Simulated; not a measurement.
# Phonons of TiRh (Pm-3m) against volume

Does TiRh (Pm-3m) expand much on heating, by its phonons?

Program: an electronic-structure code. Level of theory: DFT PBEsol, scalar-relativistic, plane waves, PAW; PAW set soft_1. Results are calculated unless marked as measured.

## 1. The starting structure

The structure is cubic, space group Pm-3m (No. 221). The conventional cell has a = 3.071 Å, b = 3.071 Å, c = 3.071 Å, α = 90.00°, β = 90.00°, γ = 90.00°. Nearest to Ti lie 8 Rh at 2.66 Å. Rh has 8 Ti at 2.66 Å nearest. Farther neighbours are not listed.

## 2. The dispersion

The cell comes from relaxations at this level that are not shown. Stability and thermal properties need the whole zone. Linear response on a 4×4×4 q mesh gives force constants as far as a supercell of that size would.

File input.yaml:

```yaml
crystal:
  lattice:
    - [3.070674756, 0.0, 0.0]
    - [0.0, 3.070674756, 0.0]
    - [0.0, 0.0, 3.070674756]
  atoms:
    - { symbol: Ti, position: [0.5, 0.5, 0.5] }
    - { symbol: Rh, position: [0.0, 0.0, 0.0] }
kpoints:
  mp_grid: { grid: [16, 16, 16] }
hamiltonian:
  xc: pbesol
  pseudopotentials: { kind: paw, paw: { folder: soft_1 }, xc_functional: pbe }
scf:
  occupations: { method: methfessel_paxton, width: 0.2 }
output:
  eigenvalues: true
phonons:
  method: dfpt
  qmesh: [4, 4, 4]
  temperatures: { t_max: 1000, t_step: 50 }
  qpath:
    path:
      - [[0.0, 0.0, 0.0], [0.0, 0.5, 0.0], [0.5, 0.5, 0.0], [0.0, 0.0, 0.0], [0.5, 0.5, 0.5], [0.0, 0.5, 0.0]]
      - [[0.5, 0.5, 0.5], [0.5, 0.5, 0.0]]
    npoints: 10
```

On the command line:

```console
> dft run input.yaml --threads 4 --pin off --max-ram 10240MiB --backend cpu --events-out ev --progress --plain --runs-dir out
```

Numbers of over 12 decimals in the logs are rounded to 6 here.

Output:

```text
Engine: dft, x86_64-unknown-linux-gnu
Pseudopotentials: kind: paw
Pseudopotential: Ti, paw, valence charge 12, recommended cutoff 420 eV (normal), soft_1/Ti.paw
Pseudopotential: Rh, paw, valence charge 17, recommended cutoff 420 eV (normal), soft_1/Rh.paw
Functional definition: PBEsol
  exchange = pbesol_x
  correlation = pbesol_c
Crystal: 2 atoms, lattice volume = 28.954 Å³
Basis set: ecut = 420 eV, 587 PW (Γ), exchange–correlation on 48×48×48 points (8 copies of the dense FFT grid, shifted against one another)
Bands: 19, of which v1, the nominal top of the filled ones, is band 15 counted from 1 (14 counted from 0)
Symmetry: 48 space group operations
k-points: 165 of 4096
Non-local potential: Ti, projectors of the file, l = 0: 3, l = 1: 2, l = 2: 3, l = 3: 1
Non-local potential: Rh, projectors of the file, l = 0: 3, l = 1: 2, l = 2: 2, l = 3: 1
PAW form: soft (Blöchl's): semilocal exchange-correlation on the pseudo side does not see the compensation charge
PAW frozen core: Ti, regenerated for the run's functional, and the local potential with it (the file was generated under x = pbe(κ = 0.804, μ = 0.219515), c = pbe(β = 0.066725))
PAW frozen core: Rh, regenerated for the run's functional, and the local potential with it (the file was generated under x = pbe(κ = 0.804, μ = 0.219515), c = pbe(β = 0.066725))
PAW one-centre angular grid: Ti, 590 points (default); XC on 64 Gauss nodes
PAW one-centre angular grid: Rh, 590 points (default); XC on 64 Gauss nodes
Initial density: superposition of atomic densities (chi_scale 0.1, normalization cell, long waves kept (reshape's long-wave potential 0.00 eV rms))
Initial wavefunctions: pseudopotential atomic-orbital guess
Functional: x = pbesol(κ = 0.804, μ = 0.123457), c = pbesol(β = 0.046)
SCF iter   1: F=—  HF=-8819.663980 eV  |F-HF|=—  |Δ(HF+E_count)|=         —  Δρ=3.69e-1  dr2=6.38e1  ethr=3.10e-3  ⟨swp⟩=4.4  Hψ=11535  notcnv=0
preconditioner: auto → none  [metal: Δε(μ)=0.014 eV  Ē_g=4.392 eV  σ=0.200 eV  W_gap=0.06  n_scr=6 (ndim 8)  ℏωp=24.9 eV  f_vac=0.000  D(μ)=2.50/eV (n_scr^D=26)  sad-step TF]
SCF iter   2: F=—  HF=-8816.865125 eV  |F-HF|=—  |Δ(HF+E_count)|=    2.80e0  S|Δr|=    0.00e0  Δρ=2.80e-1  dr2=3.80e1  ethr=3.10e-3  ⟨swp⟩=2.0  Hψ=7244  notcnv=0  defer=13
SCF iter   3: F=—  HF=-8814.273741 eV  |F-HF|=—  |Δ(HF+E_count)|=    2.59e0  S|Δr|=    0.00e0  Δρ=5.18e-2  dr2=9.37e-1  ethr=3.10e-3  ⟨swp⟩=2.9  Hψ=6203  notcnv=0  defer=13
SCF iter   4: F=—  HF=-8814.148500 eV  |F-HF|=—  |Δ(HF+E_count)|=   1.25e-1  S|Δr|=    0.00e0  Δρ=1.54e-2  dr2=3.63e-2  ethr=3.10e-3  ⟨swp⟩=2.8  Hψ=6102  notcnv=0
SCF iter   5: F=—  HF=-8814.144192 eV  |F-HF|=—  |Δ(HF+E_count)|=   4.31e-3  S|Δr|=    0.00e0  Δρ=8.13e-3  dr2=1.98e-2  ethr=1.25e-4  ⟨swp⟩=2.0  Hψ=5873  notcnv=0
SCF iter   6: F=—  HF=-8814.141754 eV  |F-HF|=—  |Δ(HF+E_count)|=   2.44e-3  S|Δr|=    0.00e0  Δρ=1.33e-3  dr2=7.88e-4  ethr=6.82e-5  ⟨swp⟩=1.9  Hψ=3916  notcnv=0
SCF iter   7: F=—  HF=-8814.141668 eV  |F-HF|=—  |Δ(HF+E_count)|=   8.56e-5  S|Δr|=    0.00e0  Δρ=2.37e-4  dr2=2.36e-5  ethr=2.72e-6  ⟨swp⟩=1.4  Hψ=3257  notcnv=0
SCF iter   8: F=—  HF=-8814.141671 eV  |F-HF|=—  |Δ(HF+E_count)|=   2.19e-6  S|Δr|=    0.00e0  Δρ=4.81e-5  dr2=3.32e-7  ethr=8.15e-8  ⟨swp⟩=1.6  Hψ=3411  notcnv=0
SCF iter   9: F=—  HF=-8814.141668 eV  |F-HF|=—  |Δ(HF+E_count)|=   2.48e-6  S|Δr|=    0.00e0  Δρ=3.42e-6  dr2=3.10e-9  ethr=1.14e-9  ⟨swp⟩=2.5  Hψ=5032  notcnv=0
SCF iter  10: F=-8814.141668 eV  HF=-8814.141668 eV  |F-HF|=5.46e-12  |Δ(HF+E_count)|=  6.04e-10  S|Δr|=    0.00e0  Δρ=1.84e-7  dr2=5.14e-12  ethr=1.00e-12  ⟨swp⟩=4.0  Hψ=15185  notcnv=0
SCF 1 converged in 10 iterations: F = -8814.141668 eV  dr2 = 5.14e-12
  greatest PAW one-centre occupation: 0.999 electrons in one spin orbital (limit 2), on the Rh atom at site 1 (counted from 0), in its partial waves of l = 0
phonons: the bands overlap, so this run is a metal and interpolates without the dipole-dipole term. If the crystal is really an insulator or semiconductor, its LO-TO splitting is missing
NSCF: frozen V_eff on 165 k-points
NSCF: frozen V_eff on 405 k-points
DFPT response loops at q = (0, 0, 0) (fractional): preconditioner auto → Kerker (q_TF=auto, 2.729 Å⁻¹) (partly filled bands, converged f_vac=0.000); β = 1.00, the filter's whole step (`scf.mixing.beta` (0.50) is not read by the response loops under this deck's `scf.mixing.preconditioner`; to damp them name `kerker` or `kerker_dos`, under which they read `scf.mixing.beta`, and type it under 1.00, their step now; both keys bind the ground state too); Broyden in place of MSR1
NSCF: frozen V_eff on 2592 k-points
DFPT response loops at q = (0, 0, 0.25) (fractional): mixed as the last ones told, above
NSCF: frozen V_eff on 1458 k-points
DFPT response loops at q = (0, 0, -0.5) (fractional): mixed as the last ones told, above
NSCF: frozen V_eff on 4608 k-points
DFPT response loops at q = (0, 0.25, 0.25) (fractional): mixed as the last ones told, above
NSCF: frozen V_eff on 2592 k-points
DFPT response loops at q = (0, 0.25, -0.5) (fractional): mixed as the last ones told, above
NSCF: frozen V_eff on 1458 k-points
DFPT response loops at q = (0, -0.5, -0.5) (fractional): mixed as the last ones told, above
NSCF: frozen V_eff on 4352 k-points
DFPT response loops at q = (0.25, 0.25, 0.25) (fractional): mixed as the last ones told, above
NSCF: frozen V_eff on 4608 k-points
DFPT response loops at q = (0.25, 0.25, -0.5) (fractional): mixed as the last ones told, above
NSCF: frozen V_eff on 2592 k-points
DFPT response loops at q = (0.25, -0.5, -0.5) (fractional): mixed as the last ones told, above
NSCF: frozen V_eff on 810 k-points
DFPT response loops at q = (-0.5, -0.5, -0.5) (fractional): mixed as the last ones told, above
SCF converged after 10 iterations
Stability not checked: this state was not tested for a lower state beside it, because cold or Methfessel-Paxton smearing, or corrected tetrahedra, fill the levels in a way that the test cannot read (fill_not_monotonic; see scf.lower_state_search)
Free energy (F): -8814.141668 eV
Harris-Foulkes:  -8814.141668 eV  (|F-HF|=5.46e-12)
Internal energy: -8814.141357 eV  (E = F + TS)
E sigma→0 (E₀):  -8814.141590 eV
Entropy (-TS):   -0.000311 eV (-0.156 meV/atom)
Fermi energy:    19.154409 eV
--- Per-component energies (eV) ---
  E_band       = -243.751333
  E_kinetic    = 820.497965
  E_local      = -2385.541270  (includes V_loc(G=0)·N_el)
  E_nonlocal   = 361.769674
  E_hartree    = 911.525547
  E_xc         = -317.345768
  E_vxc        = -399.597055  (∫ρ·V_xc dr)
  E_paw        = -4557.714281  (= ΣΔE_a)
  E_vpaw       = -463.931566  (= ΣTr[D̂ρ^β])
  E_aug_tail   = -0.000075  (compensation charges beyond the density's cutoff)
  E_ewald      = -3647.748735
  E_core_change = 0.415585  (= ΣΔE_core)
  E_smearing   = -0.000311  (= −TS)
  E_closure    = 0.000000  (closes the sum)
  Σ components = -8814.141668   (vs F -8814.141668, Δ=0.00e0)
--- Band table (eV; the first three rows and the last of 165) ---
  k-point 0: bands = [... 11 lower, 16.6678, 16.6678, 16.6678, 19.9365, 19.9365, 21.7132, 21.7132, 21.7132]
  k-point 1: bands = [... 11 lower, 16.6544, 16.6544, 16.6893, 19.8727, 19.9598, 21.5820, 21.5820, 21.6787]
  k-point 2: bands = [... 11 lower, 16.6170, 16.6170, 16.7520, 19.6879, 20.0246, 21.2437, 21.2437, 21.5792]
  k-point 164: bands = [... 11 lower, 17.2064, 17.2064, 17.2064, 18.3334, 18.3334, 21.6589, 21.6589, 27.5365]
--- Phonons (Γ-DFPT): 2 representative perturbations + reference (Σ response iterations 6) ---
  ASR residual: 5.642e-5 → 0.000e0 eV/Å²; symmetrization residual: 4.607e-6 eV/Å²
  ASR residual per site (eV/Å²): 4.83e-5 5.64e-5
  Γ frequencies (cm⁻¹): 0.00 0.00 0.00 193.36 193.36 193.36
--- Phonons (arbitrary-q DFPT): 10 irreducible q on the 4×4×4 mesh ---
  q = [0.0000, 0.0000, 0.0000] (star 1, of the zone-centre solve; hermiticity 2.05e-6, symmetrization 9.82e-13): -0.00 -0.00 0.00 193.36 193.36 193.36
  q = [0.0000, 0.0000, 0.2500] (star 6, 4 solved perturbations in 4032 linear systems a pass and spin channel, the states on 1296 of 4096 k-point pairs; hermiticity 2.05e-6, symmetrization 1.71e-12): 64.53 64.53 98.23 183.57 183.57 198.40
  q = [0.0000, 0.0000, -0.5000] (star 3, 4 solved perturbations in 2268 linear systems a pass and spin channel, the states on 729 of 4096 k-point pairs; hermiticity 6.51e-14, symmetrization 1.01e-12): 62.97 62.97 129.36 170.67 170.67 258.80
  q = [0.0000, 0.2500, 0.2500] (star 12, 4 solved perturbations in 7056 linear systems a pass and spin channel, the states on 2304 of 4096 k-point pairs; hermiticity 1.44e-6, symmetrization 1.34e-13): -6.54 71.78 78.96 175.82 206.82 219.56
  q = [0.0000, 0.2500, -0.5000] (star 12, 6 solved perturbations on 1296 of 4096 k-point pairs; hermiticity 1.45e-6, symmetrization 3.47e-14): -43.98 67.22 68.99 172.94 219.73 266.35
  q = [0.0000, -0.5000, -0.5000] (star 3, 4 solved perturbations in 2268 linear systems a pass and spin channel, the states on 729 of 4096 k-point pairs; hermiticity 1.72e-6, symmetrization 1.65e-13): 35.68 35.68 63.32 172.84 251.90 251.90
  q = [0.2500, 0.2500, 0.2500] (star 8, 2 solved perturbations on 2176 of 4096 k-point pairs; hermiticity 9.44e-7, symmetrization 1.11e-13): -98.34 18.89 18.89 206.22 207.23 207.23
  q = [0.2500, 0.2500, -0.5000] (star 12, 4 solved perturbations in 7056 linear systems a pass and spin channel, the states on 2304 of 4096 k-point pairs; hermiticity 1.62e-6, symmetrization 6.98e-13): -47.46 77.60 80.15 199.64 207.21 257.41
  q = [0.2500, -0.5000, -0.5000] (star 6, 4 solved perturbations in 4032 linear systems a pass and spin channel, the states on 1296 of 4096 k-point pairs; hermiticity 2.64e-6, symmetrization 2.32e-13): 51.86 81.20 81.20 198.30 245.13 245.13
  q = [-0.5000, -0.5000, -0.5000] (star 1, 2 solved perturbations on 405 of 4096 k-point pairs; hermiticity 1.12e-13, symmetrization 2.30e-12): 86.99 86.99 86.99 232.59 232.59 232.59
  sum rule: each row above includes the acoustic sum rule's correction from the zone centre's row sums; it moved no ω² by more than (0.52 cm⁻¹)²
  mesh force constants: q→R imaginary residual 2.96e-18; ASR residual 5.642e-5 → 0.000e0 eV/Å²; symmetrization residual 4.441e-15 eV/Å²
  interpolated dispersion: 62 rows × 6 modes
  density of states and harmonic sums: on the 20×20×20 q-mesh, interpolated from the force constants of a 4×4×4 supercell (no non-analytic term)
  largest difference from the sums on the solved wave vectors: F 5.06e-2 eV, S 6.36e-5 and C_V 1.58e-5 eV/K
  zero-point energy: 0.048729 eV/cell   skipped modes (ω ≤ 0): 151, of them read as no rigid motion or as one in doubt: 148 (5.835e-1 modes/cell left out, lowest -98.34 cm⁻¹)   left out of the sums: 9.73e-2 of the cell's modes: C_V's classical limit lies that fraction below 3 k_B per atom; for a crystal, a wire or a layer, F and S can be off by more, and a phonons.interpolated_qmesh denser along its periods is the remedy for the sampling
```

Elapsed: 5.2 min, on 4 threads of Intel Xeon 6975P-C (Granite Rapids), shared host; peak memory 3.4 GiB.

Reading the cycles: dr2 is the Hartree energy of the density residual (eV), the measure of convergence; HF is the Harris–Foulkes estimate of the energy, which meets the free energy F at convergence.

This step gave:

```yaml
volume_per_atom: 14.48 Å³
gap_on_the_k_mesh: 0 eV
sum_rule_residual_before_enforcement: 5.64e-5 eV/Å²
lowest_frequency_on_the_path: -98.34 cm⁻¹
point_group: m-3m
highest_frequency_on_the_path_or_at_a_solved_wavevector: 266.7 cm⁻¹
highest_optical_mode_at_the_zone_centre_no_lo_to_term: 193.4 cm⁻¹
lowest_optical_zone_centre_mode: 193.4 cm⁻¹
lowest_mode_on_the_q_mesh_acoustic_modes_at_gamma_apart: -98.34 cm⁻¹
```

Frequencies (cm⁻¹) solved at each irreducible wavevector; negative means imaginary. Frequencies by wavevector, by row:

| q in reciprocal lattice units | star | mode 1 | mode 2 | mode 3 | mode 4 | mode 5 | mode 6 |
| --- | --- | --- | --- | --- | --- | --- | --- |
| 0 0 0 | 1 | 0 | 0 | 0 | 193.4 | 193.4 | 193.4 |
| 0 0 0.25 | 6 | 64.5 | 64.5 | 98.2 | 183.6 | 183.6 | 198.4 |
| 0 0 -0.5 | 3 | 63 | 63 | 129.4 | 170.7 | 170.7 | 258.8 |
| 0 0.25 0.25 | 12 | -6.5 | 71.8 | 79 | 175.8 | 206.8 | 219.6 |
| 0 0.25 -0.5 | 12 | -44 | 67.2 | 69 | 172.9 | 219.7 | 266.4 |
| 0 -0.5 -0.5 | 3 | 35.7 | 35.7 | 63.3 | 172.8 | 251.9 | 251.9 |
| 0.25 0.25 0.25 | 8 | -98.3 | 18.9 | 18.9 | 206.2 | 207.2 | 207.2 |
| 0.25 0.25 -0.5 | 12 | -47.5 | 77.6 | 80.2 | 199.6 | 207.2 | 257.4 |
| 0.25 -0.5 -0.5 | 6 | 51.9 | 81.2 | 81.2 | 198.3 | 245.1 | 245.1 |
| -0.5 -0.5 -0.5 | 1 | 87 | 87 | 87 | 232.6 | 232.6 | 232.6 |

Symmetry leaves 10 wavevectors to solve. The lowest mode among them, the acoustic zeros apart, lies at q = (0.25, 0.25, 0.25) and is imaginary, 98.3i cm⁻¹, so the energy falls along it.

## 3. Relaxing at another volume, volume ratio 0.97

The volume is scaled by 0.97 and held; symmetry leaves nothing to relax, so this is a single point. The modes can then be followed against volume.

input.yaml, the sections that differ from step 2:

```yaml
crystal:
  lattice:
    - [3.0396557185, 0.0, 0.0]
    - [0.0, 3.0396557185, 0.0]
    - [0.0, 0.0, 3.0396557185]
  atoms:
    - { symbol: Ti, position: [0.5, 0.5, 0.5] }
    - { symbol: Rh, position: [0.0, 0.0, 0.0] }
output:
  forces: true
  stress: true
  eigenvalues: true
# kpoints, hamiltonian, scf: as in step 2
# phonons: removed
```

Output:

```text
[...]
Crystal: 2 atoms, lattice volume = 28.085 Å³
Basis set: ecut = 420 eV, 515 PW (Γ), exchange–correlation on 48×48×48 points (8 copies of the dense FFT grid, shifted against one another)
Bands: 19, of which v1, the nominal top of the filled ones, is band 15 counted from 1 (14 counted from 0)
Symmetry: 48 space group operations
[...]
k-points: 165 of 4096
[...]
--- Band table (eV; the first three rows and the last of 165) ---
  k-point 0: bands = [... 11 lower, 17.2864, 17.2864, 17.2864, 20.6800, 20.6800, 22.5412, 22.5412, 22.5412]
  k-point 1: bands = [... 11 lower, 17.2725, 17.2725, 17.3088, 20.6122, 20.7048, 22.4027, 22.4027, 22.5047]
  k-point 2: bands = [... 11 lower, 17.2340, 17.2340, 17.3742, 20.4159, 20.7739, 22.0463, 22.0463, 22.3993]
  k-point 164: bands = [... 11 lower, 17.8431, 17.8431, 17.8431, 19.0318, 19.0318, 22.4805, 22.4805, 28.5427]
[key lines of the parts left out:]
SCF converged after 9 iterations
Free energy (F): -8814.123855 eV
Fermi energy:    19.875621 eV
P = ⅓ Tr σ = 6.7523 GPa (67.523 kbar)
```

Wall time 0.99 s (4 threads); peak memory 0.44 GiB.

This step gave:

* pressure: 6.752 GPa
* volume per atom: 14.04 Å³

The run ends at a pressure of 6.75 GPa.

## 4. Phonons at the other volume, volume ratio 0.97

The phonons are repeated at this volume on the same k and q meshes.

input.yaml, as its differences from that of step 3:

```diff
@@ -16,4 +16,11 @@
 output:
-  forces: true
-  stress: true
   eigenvalues: true
+phonons:
+  method: dfpt
+  qmesh: [4, 4, 4]
+  temperatures: { t_max: 1000, t_step: 50 }
+  qpath:
+    path:
+      - [[0.0, 0.0, 0.0], [0.0, 0.5, 0.0], [0.5, 0.5, 0.0], [0.0, 0.0, 0.0], [0.5, 0.5, 0.5], [0.0, 0.5, 0.0]]
+      - [[0.5, 0.5, 0.5], [0.5, 0.5, 0.0]]
+    npoints: 10
```

Output:

```text
[...]
Crystal: 2 atoms, lattice volume = 28.085 Å³
Basis set: ecut = 420 eV, 515 PW (Γ), exchange–correlation on 48×48×48 points (8 copies of the dense FFT grid, shifted against one another)
Bands: 19, of which v1, the nominal top of the filled ones, is band 15 counted from 1 (14 counted from 0)
Symmetry: 48 space group operations
k-points: 165 of 4096
[...]
SCF iter   1: F=—  HF=-8819.586264 eV  |F-HF|=—  |Δ(HF+E_count)|=         —  Δρ=3.67e-1  dr2=6.07e1  ethr=3.10e-3  ⟨swp⟩=4.4  Hψ=11540  notcnv=0
[...]
SCF iter  10: F=-8814.123855 eV  HF=-8814.123855 eV  |F-HF|=5.46e-12  |Δ(HF+E_count)|=  2.38e-10  S|Δr|=    0.00e0  Δρ=1.54e-7  dr2=6.78e-12  ethr=1.00e-12  ⟨swp⟩=3.8  Hψ=14812  notcnv=0
SCF 1 converged in 10 iterations: F = -8814.123855 eV  dr2 = 6.78e-12
[...]
NSCF: frozen V_eff on 165 k-points
[...]
SCF converged after 10 iterations
[...]
Free energy (F): -8814.123855 eV
[...]
Internal energy: -8814.123685 eV  (E = F + TS)
E sigma→0 (E₀):  -8814.123813 eV
Entropy (-TS):   -0.000171 eV (-0.085 meV/atom)
Fermi energy:    19.875633 eV
[...]
--- Band table (eV; the first three rows and the last of 165) ---
  k-point 0: bands = [... 11 lower, 17.2865, 17.2865, 17.2865, 20.6800, 20.6800, 22.5412, 22.5412, 22.5412]
  k-point 1: bands = [... 11 lower, 17.2725, 17.2725, 17.3088, 20.6122, 20.7048, 22.4027, 22.4027, 22.5047]
  k-point 2: bands = [... 11 lower, 17.2340, 17.2340, 17.3742, 20.4159, 20.7739, 22.0463, 22.0463, 22.3993]
  k-point 164: bands = [... 11 lower, 17.8431, 17.8431, 17.8431, 19.0318, 19.0318, 22.4806, 22.4806, 28.5427]
[...]
ASR residual: 7.677e-5 → 0.000e0 eV/Å²; symmetrization residual: 7.193e-6 eV/Å²
  ASR residual per site (eV/Å²): 7.68e-5 1.31e-5
  Γ frequencies (cm⁻¹): 0.00 0.00 0.00 209.18 209.18 209.18
--- Phonons (arbitrary-q DFPT): 10 irreducible q on the 4×4×4 mesh ---
[...]
interpolated dispersion: 62 rows × 6 modes
[...]
```

Elapsed: 5.2 min, on 4 threads; peak memory 3.3 GiB; 19 min of CPU time.

Numbers from this step:

- sum-rule residual before enforcement: 7.68e-5 eV/Å²
- lowest frequency on the path: -101.5 cm⁻¹
- highest frequency on the path or at a solved wavevector: 282.0 cm⁻¹
- highest optical mode at the zone centre (no LO-TO term): 209.2 cm⁻¹
- lowest optical zone-centre mode: 209.2 cm⁻¹
- lowest mode on the q mesh (acoustic modes at Γ apart): -101.5 cm⁻¹

Frequencies (cm⁻¹) solved at each irreducible wavevector; negative means imaginary. Frequencies by wavevector, by row:

| q in reciprocal lattice units | star | mode 1 | mode 2 | mode 3 | mode 4 | mode 5 | mode 6 |
| --- | --- | --- | --- | --- | --- | --- | --- |
| 0 0 0 | 1 | 0 | 0 | 0 | 209.2 | 209.2 | 209.2 |
| 0 0 0.25 | 6 | 69 | 69 | 107.5 | 197.3 | 197.3 | 211 |
| 0 0 -0.5 | 3 | 73.3 | 73.3 | 140.1 | 180.9 | 180.9 | 269.2 |
| 0 0.25 0.25 | 12 | 4.1 | 82.1 | 86.3 | 189.2 | 219.1 | 238 |
| 0 0.25 -0.5 | 12 | -38 | 71.4 | 78.5 | 184.3 | 236.9 | 282 |
| 0 -0.5 -0.5 | 3 | 37.7 | 37.7 | 77.6 | 185.1 | 271.4 | 271.4 |
| 0.25 0.25 0.25 | 8 | -101.5 | 31.5 | 31.5 | 221.1 | 223 | 223 |
| 0.25 0.25 -0.5 | 12 | -40.9 | 82.9 | 94.7 | 211.9 | 225.4 | 273.7 |
| 0.25 -0.5 -0.5 | 6 | 71.6 | 89.4 | 89.4 | 211.4 | 261.7 | 261.7 |
| -0.5 -0.5 -0.5 | 1 | 102.3 | 102.3 | 102.3 | 244.8 | 244.8 | 244.8 |

The highest optical mode at the zone centre (no LO-TO term) is 209.2 cm⁻¹, +15.8 cm⁻¹ against the base run.

(Part 1 of 2 ends here.)

[Logs are printed without paths, hosts, clocks, repeated set-up lines and the standing remarks that a program may print on its own settings, such as how far it seeks lower states.]

[Hosts, paths, dates, database ids (printed as entryN), source tags and the programs' standing remarks are cut or masked in the printed files.]
